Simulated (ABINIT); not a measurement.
# BeTe (F-43m): how ε∞ follows the gap

The empty bands of BeTe (F-43m) are shifted up rigidly by Δ, and ε∞ is computed for each shift.

The structure is cubic, space group F-43m (No. 216). The conventional cell has a = 5.540 Å, b = 5.540 Å, c = 5.540 Å, α = 90.00°, β = 90.00°, γ = 90.00°. Te on site c has 4 Be at 2.40 Å as nearest neighbours. Be on site a has 4 Te at 2.40 Å as nearest neighbours.

Method: ABINIT 10.8.3, PBE, independent particles, k-mesh 10×10×10, Lorentzian half width 0.04 eV.

Launch of the response step: `optic optic.abi`. The series took 59 s in all, its band step included, on 4 threads of Intel(R) Xeon(R) Processor @ 2.70GHz, on a shared host.

| Δ (eV) | ε∞ |
| --- | --- |
| 0.00 | ? |
| 0.40 | 7.467 |
| 0.80 | 7.057 |
| 1.20 | 6.698 |
| 1.60 | 6.381 |
| 2.00 | 6.098 |

With one effective transition at E₀ and fixed dipole strength, ε∞ − 1 = A/(E₀ + Δ), so 1/(ε∞ − 1) is linear in Δ.

Working, on the rows shown:

| x = Δ (eV) | y = 1/(ε∞ − 1) |
| --- | --- |
| 0.4 | 0.154631 |
| 0.8 | 0.165098 |
| 1.2 | 0.1755 |
| 1.6 | 0.185839 |
| 2 | 0.196155 |

Means: x̄ = 1.2, ȳ = 0.17544. Σ(x − x̄)(y − ȳ) = 0.04152, Σ(x − x̄)² = 1.6. Slope = 0.04152 / 1.6 = 0.02595; intercept = ȳ − slope · x̄ = 0.14431. Turned back into ε∞, the line misses the rows shown by at most 0.0023.

Q: Fill in the last column of the withheld row.

A: At x = 0 the line gives y = 0.14431, that is 7.930. The run gave 7.940, so the extrapolation is off by 0.01, 0.6 % of the range in the table.

Refitted with all rows, the slope is 0.02602 and the intercept 0.1442. These give E₀ = intercept/slope = 5.5 eV, far above the least direct gap of 3.61 eV: most of the screening comes from transitions well over the edge. Over the first step ε∞ falls by 15 % per eV. The cell comes from an older database entry, whose edges can be off by a per cent or so. Excitons are left out and so are local fields; PBE gaps are as a rule too small. The values come from a sum over the points of one k-mesh and carry its error, which grows as the direct gap shrinks. Spin-orbit coupling is left out.
